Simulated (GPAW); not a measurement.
Two runs on CdSe (Cadmoselite).

The database entry behind the starting cell differs from later determinations by our own check (inner coordinate of an old entry), so it need not match the best structure at ambient conditions.

```
Cd Se
1.0
     4.30000    0.00000    0.00000
    -2.15000    3.72391    0.00000
     0.00000    0.00000    7.02000
Cd Se
2 2
Cartesian
  0.0000 2.4826 0.0000
  2.1500 1.2413 3.5100
  0.0000 2.4826 2.7027
  2.1500 1.2413 6.2127
```

The cell and positions come from the Crystallography Open Database and are kept as given unless a step says otherwise.

The first (GPAW, G0W0 on LDA, PAW, 3×3×2 mesh, 356 bands, screening to 125 eV, Godby-Needs plasmon pole) moved the gap on the mesh from 0.42 eV to 1.32 eV.

**Question.** What gap does the second give (GPAW, G0W0 with rALDA vertex on LDA, PAW, 3×3×2 mesh, 165 bands, screening to 75 eV, Godby-Needs plasmon pole)?

1.35 eV, that is +0.03 eV from the first. 

These stock PAW sets were not made for GW; the filled d or f shell of Se lies in the frozen core, which bears on start and correction.

In the G0W0 with rALDA vertex run levels were corrected at 1 k point alone, so a gap called «on the mesh» is the least over those, and an edge elsewhere would be missed.

Wall times in the study that this comes from, which may hold more runs than are used here (GPAW, LDA, CdSe, 4 atoms, k-mesh 3×3×2, cutoff 450 eV), all on 4 MPI ranks of Arm Neoverse V1, shared host:

| run | bands | screening cutoff | frequencies | wall time |
| --- | --- | --- | --- | --- |
| states at fixed density | 366 | – | – | 33 s |
| GW | 356 | 125 eV | plasmon pole | 12 min |
| GW | 165 | 75 eV | plasmon pole | 2.5 min |

Each time is that of one step. Some steps read the files of earlier runs, which need not all be listed here.

[Paths, hosts, dates, memory and timing lines, banners, echoed tables and standing remarks are left out of the program output.]

[Logs are printed without paths, hosts, clocks, repeated set-up lines and the standing remarks that a program may print on its own settings, such as how far it seeks lower states.]

[Runs of the session that timed out or met a known fault of the program may be left out.]

[Hosts, paths, dates, database ids (printed as entryN), source tags and the programs' standing remarks are cut or masked in the printed files.]
